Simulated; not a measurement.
Entries from a set of simulations; values are calculated unless marked as measured.

**Liquid 56SiO2-24Al2O3-8MgO-8ZnO-4BeO (mol %) at 2000 K (82 atoms): support functions against a reference**

The cell holds 82 atoms: 14 Si, 12 Al, 2 Mg, 2 Zn, 1 Be and 51 O. Its edges and angles: a = 10.248 Å, b = 10.248 Å, c = 10.248 Å, α = 90.0°, β = 90.0°, γ = 90.0°. 82 atoms (14 Si, 12 Al, 2 Mg, 2 Zn, 1 Be, 51 O) placed at random at 2.66 g/cm^3, melted at 4000 K for 10 ps at fixed volume with the Morse and Coulomb pair potential with partial charges (Pedone, Malavasi, Menziani, Cormack and Segre, J. Phys. Chem. B 110, 11780 (2006)). Snapshot at the end of a hold of 10 ps at 2000 K and fixed volume.

- method: Kohn-Sham DFT, PBE, PAW (set soft_2), plane waves (and 2 further levels or steps)
- program: unnamed code
- settings of one run: cutoff 420 eV, 1×1×1 k-mesh, fixed occupations
- cost: 6 runs, 6.2 min in all on 4 threads of Arm Neoverse V1, shared host (the runs of this entry)
- notes: One k-point samples the zone, so gaps and level spacings can miss the band edges. The highest filled and lowest empty levels differ by 0.591 eV (at Γ alone); a semilocal functional tends to put such gaps too low. In a disordered cell it changes from sample to sample and from frame to frame. The pressure of 6.2 GPa is that of one thermal frame, in which the classical model’s bond lengths enter as well as the volume, without the kinetic term. Only the Γ point is sampled, in a cell whose shortest periodic width is 10 Å.
- free energy per atom: -669.9085 eV/atom
- pressure: 6.239 GPa
- r.m.s. force component: 3.306 eV/Å
- spacing of highest filled and lowest empty level: 0.5905 eV
- wall time of the 4 DFT runs: 5.9 min

Against plane waves at 420 eV, the forces differ by 1.1 meV/Å (0.033 %) with support functions medium. At 82 atoms the fastest of the runs at a preset level, support functions low, takes roughly 7.9 times the time of plane waves (whose run also made extra analyses, so the like-for-like ratio is larger), in 16 SCF cycles against 11.

[Hosts, paths, dates, database ids (printed as entryN), source tags and the programs' standing remarks are cut or masked in the printed files.]
